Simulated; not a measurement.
# One crystal, many levels of theory: MoS2 (2H monolayer)

Aim: the gap of MoS2 (2H monolayer) at several levels of theory on one structure, with the time that each takes.

Program: an electronic-structure code. Level of theory: density functionals, hybrids and G0W0, plane waves, PAW. Results are calculated unless marked as measured.

**What was measured.**

- Gap 2.3 eV: quasiparticle (electronic) gap from STS, on graphene; scanning tunnelling spectroscopy; 77 K; monolayer on graphene (“Slow cooling and efficient extraction of C-exciton hot carriers in MoS2 monolayer”, 2017, pmc:5227064).

- Gap 2.44 eV: quasiparticle gap onset from absorbance critical point analysis; optical absorbance, critical point analysis; 300 K; monolayer (exfoliated monolayer on SiO2/Si) on SiO2 (“Impact of intrinsic and extrinsic imperfections on the electronic and optical properties of MoS2”, 2019, arxiv:1905.01242).

- Gap 1.8 eV: direct optical gap from PL peak at about 680 nm; confocal photoluminescence; 300 K; monolayer (CVD-grown n-type single layer) (“Diverse Functionalities of Vertically Stacked Graphene/Single layer n-MoS2/SiO2/p-GaN Heterostructures”, 2017, pmc:5577265).

- Gap 2.4 eV: quasiparticle gap of monolayer from STS; scanning tunnelling spectroscopy; monolayer (CVD-grown on highly oriented pyrolytic graphite, n-type, UHV) on HOPG (“Nanoscale redox mapping at the MoS2-liquid interface”, 2021, pmc:7910562).

- Gap 1.84 eV: optical direct gap, main PL peak; micro-photoluminescence, 488 nm excitation; 300 K; monolayer (CVD-grown monolayer flake, before ferroelectric poling) (“Reconfigurable Local Photoluminescence of Atomically-Thin Semiconductors via Ferroelectric-Assisted Effects”, 2019, pmc:6915559).

This is a selection; 32 further reports are not listed.

This is a report of a sequence of runs, with most program output left out.

## (1) The starting structure

The cell holds 3 atoms: 1 Mo and 2 S. Cell: a = 3.154 Å, b = 3.154 Å, c = 29.500 Å, α = 90.0°, β = 90.0°, γ = 120.0°. Vacuum lies along c.

The structure was relaxed with PBE-D3(BJ). At the settings of the band run the largest force is still 0.10 eV/Å. The runs that relaxed it are not among those shown. The default PAW set here is soft_2. Its files were made with PBE. The Coulomb interaction is cut off across the vacuum.

## (2) PBE on the 9×9×1 mesh

The cheap functional maps the bands first; the places of the edges decide which points the dearer methods must see.

This step: DFT, PBE, plane waves, PAW.

File input.yaml:

```yaml
crystal:
  lattice:
    - [3.1539843535, 0.0, 0.0]
    - [-1.5769921768, 2.7314305733, 0.0]
    - [0.0, 0.0, 29.5]
  atoms:
    - { symbol: Mo, position: [0.3333333333, 0.6666666667, 0.5] }
    - { symbol: S, position: [0.6666666667, 0.3333333333, 0.5531363812] }
    - { symbol: S, position: [0.6666666667, 0.3333333333, 0.4468636188] }
  periodic: [true, true, false]
kpoints:
  mp_grid: { grid: [9, 9, 1] }
  band_path:
    path:
      - [0, 0, 0]
      - [0.5, 0, 0]
      - [0.3333333333333, 0.3333333333333, 0]
      - [0, 0, 0]
    npoints: 6
hamiltonian:
  xc: pbe
scf:
  occupations: { method: fermi_dirac, width: 0.02 }
  n_extra_bands: 5
output:
  eigenvalues: true
  forces: true
  stress: true
  write_density: true
  write_potential: true
  elf: true
  volumetric_format: npy
```

Run with:

```bash
dft run input.yaml --threads 3 --pin off --max-ram 64512MiB --backend cuda --events-out ev --progress --plain --runs-dir out --devices 1 --max-vram 24GiB  # rebuilt from the run's record
```

Wall time 4.9 s (1 × NVIDIA H100 80GB HBM3 (shared by 3 runs) with 3 threads of AMD EPYC 7R13 (Zen 3), shared host); peak memory 1 GiB.

This step gave:

```
filled bands                    : 13
gap                             : 1.777 eV
valence top at                  : K
conduction bottom at            : K
least direct gap                : 1.777 eV
cell height                     : 29.5 Å
thickness between outer atoms   : 3.135 Å
ionisation potential (top face) : 5.920 eV
electron affinity (top face)    : 4.143 eV
```

The gap is direct, at (0.333, 0.333, 0.000).

## (3) PBE+SOC on the 9×9×1 mesh

Spin-orbit coupling can split or shift the edges; a non-collinear run measures by how much.

This step: DFT, PBE with spin-orbit coupling, plane waves, PAW.

input.yaml, the sections that differ from step 2:

```yaml
kpoints:
  mp_grid: { grid: [9, 9, 1] }
  band_path:
    path: [[0.0, 0.0, 0.0], [0.5, 0.0, 0.0], [0.3333333333, 0.3333333333, 0.0]]
    npoints: 1
scf:
  occupations: { method: fixed }
  n_extra_bands: 10
magnetization:
  noncollinear: true
  spin_orbit: true
output:
  eigenvalues: true
  forces: true
  stress: true
# crystal, hamiltonian: as in step 2
```

Wall time 7.9 s (1 × NVIDIA H100 80GB HBM3 (shared by 3 runs) with 3 threads); peak memory 1 GiB.

Numbers from this step:

| Item | Value |
| --- | --- |
| gap | 1.699 eV |
| valence top at | K |
| conduction bottom at | K |
| least direct gap | 1.699 eV |
| cell height | 29.5 Å |
| thickness between outer atoms | 3.135 Å |
| ionisation potential (top face) | 5.845 eV |
| electron affinity (top face) | 4.146 eV |

The gap stands −0.08 eV against PBE.

## (4) HSE06 on the 9×9×1 mesh

The screened hybrid is the usual rung above semilocal functionals: a quarter of exact exchange, cut off beyond a few ångström.

This step: DFT, HSE06, plane waves, PAW.

Changes to input.yaml since step 3:

```diff
@@ -16,12 +16,11 @@
 hamiltonian:
-  xc: pbe
+  xc: hse06
 scf:
   occupations: { method: fixed }
-  n_extra_bands: 10
-magnetization:
-  noncollinear: true
-  spin_orbit: true
+  n_extra_bands: 5
 output:
   eigenvalues: true
-  forces: true
-  stress: true
+  write_density: true
+  write_potential: true
+  elf: true
+  volumetric_format: npy
```

Elapsed: 22 s, on 1 × NVIDIA H100 80GB HBM3 (shared by 3 runs) with 3 threads; peak memory 1.6 GiB; 29 s of CPU time.

Numbers from this step:

| Property | Result |
| --- | --- |
| gap | 2.252 eV |
| valence top at | K |
| conduction bottom at | K |
| least direct gap | 2.252 eV |
| ionisation potential (top face) | 6.346 eV |
| electron affinity (top face) | 4.094 eV |

The gap stands +0.48 eV against PBE.

## (5) G0W0@PBE, 9×9×1 mesh, 412 empty bands, screening to 80 eV

G0W0 replaces the xc potential by the self-energy, built once from these orbitals. Only a window of levels is corrected, while the sums run over the empty bands that the input names.

This step: G0W0 on PBE, plane waves, PAW.

File input.yaml:

```yaml
crystal:
  lattice:
    - [3.1539843535, 0.0, 0.0]
    - [-1.5769921768, 2.7314305733, 0.0]
    - [0.0, 0.0, 29.5]
  atoms:
    - { symbol: Mo, position: [0.3333333333, 0.6666666667, 0.5] }
    - { symbol: S, position: [0.6666666667, 0.3333333333, 0.5531363812] }
    - { symbol: S, position: [0.6666666667, 0.3333333333, 0.4468636188] }
  periodic: [true, true, false]
kpoints:
  mp_grid: { grid: [9, 9, 1] }
hamiltonian:
  xc: pbe
scf:
  occupations: { method: fixed }
  convergence: { dr2_threshold: 1.0e-10 }
gw:
  n_empty_bands: 412
  ecut_chi: 80.0
  qp_bands: [v2, c2]
  qp_kpoints: band_edges
  screening: { model: contour_deformation }
```

It took 31 s on 1 × NVIDIA H100 80GB HBM3 (shared by 3 runs) with 3 threads; peak memory 2 GiB; 55 s of CPU time.

Numbers from this step:

| Property | Result |
| --- | --- |
| bands summed | 425 |
| plane waves in the screening matrix | 391 |
| G0W0 gap on the mesh | 2.532 eV |
| k of the valence top | 0.3333, 0.3333, 0 |
| k of the conduction bottom | 0.3333, 0.3333, 0 |
| starting gap on the mesh | 1.777 eV |
| least direct G0W0 gap on the computed points | 2.532 eV |

The gap on the mesh goes from 1.78 eV to 2.53 eV, a correction of +0.76 eV. Between the two edge states, bare exchange in place of the xc potential would open the gap by 4.77 eV, and correlation takes back 4.01 eV.

## (6) All levels together

Times are wall times on 1 × NVIDIA H100 80GB HBM3 (shared by 3 runs) with 3 threads of AMD EPYC 7R13 (Zen 3), shared host, good to a factor of about two. G0W0 rows are gaps on the mesh, lowered by the amount that the mesh misses the start's edges, a rough step that assumes the same correction there, and left as they are where G0W0 moved an edge. Each GW time includes its own self-consistent start, and the row with a band path holds that path's cost.

| level | mesh | empty bands, cutoff | gap (eV) | least direct gap (eV) | time |
| --- | --- | --- | --- | --- | --- |
| PBE | 9×9×1 | - | 1.78 | 1.78 | 4.9 s |
| PBE+SOC | 9×9×1 | - | 1.70 | 1.70 | 7.9 s |
| HSE06 | 9×9×1 | - | 2.25 | 2.25 | 22 s |
| G0W0@PBE | 9×9×1 | 412, 80 eV | 2.53 | - | 31 s |

## (7) Summary of results

```yaml
pbe: 1.78 eV
pbe_soc: 1.70 eV
hse06: 2.25 eV
g0w0_pbe: 2.53 eV (425 bands)
how_g0w0_is_read: gap on the mesh, lowered by the amount that the mesh misses the start's edges, a rough step that assumes the same correction there
known_limits: not at the basis limit; coarse mesh for a sheet; no spin-orbit coupling
```

**Reading.** The lowest rung within 0.25 eV of the measured gap is HSE06 (2.17 eV with the spin-orbit change added). Of the functionals, HSE06 lies nearest G0W0@PBE (−0.28 eV). Spin-orbit coupling changes the PBE gap by −0.08 eV; only rows marked SOC hold it. Against experiment, by G0W0@PBE: the gap of 2.53 eV lies +0.23 eV from the measured 2.3 eV (electronic, 77 K, on graphene, 2017); the gap of 2.53 eV lies +0.09 eV from the measured 2.44 eV (electronic, 300 K, on SiO2, 2019); the direct gap of 2.53 eV lies +0.73 eV from the measured 1.8 eV (exciton, 300 K, 2017); the gap of 2.53 eV lies +0.13 eV from the measured 2.4 eV (electronic, on HOPG, 2021); the direct gap of 2.53 eV lies +0.69 eV from the measured 1.84 eV (exciton, 300 K, 2019). An exciton line or allowed optical edge lies below the quasiparticle gap by the binding energy; a forbidden edge can push the onset above it. The computed sheet is free-standing; a substrate or cover screens it further and lowers both gap and binding, while the exciton line moves little. Against 2.40 eV, the median of the reports other than exciton lines (an optical edge can lie above the fundamental gap where that is forbidden), the errors run, with the spin-orbit change of −0.08 eV added to the rows that lack it: G0W0@PBE +0.05, HSE06 −0.23, PBE −0.70, PBE+SOC −0.70 eV. The calculation has static nuclei and no excitons; a measured gap holds zero-point and thermal motion, which mostly lowers it. Bands and cutoff are finite, so the gap is not at the basis limit. The miss can reach some tenths of an eV and take either sign; the mesh is an error of its own. The mesh in the plane is coarse for a sheet; gap and any exciton binding can still move on denser ones.

[Paths, hosts, dates, memory and timing lines, banners, echoed tables and standing remarks are left out of the program output.]

[Logs are printed without paths, hosts, clocks, repeated set-up lines and the standing remarks that a program may print on its own settings, such as how far it seeks lower states.]

[Runs of the session that timed out or met a known fault of the program may be left out.]

[Cells called generated may have been cut or substituted from an entry of the Crystallography Open Database or the Materials Project.]

[Hosts, paths, dates, database ids (printed as entryN), source tags and the programs' standing remarks are cut or masked in the printed files.]
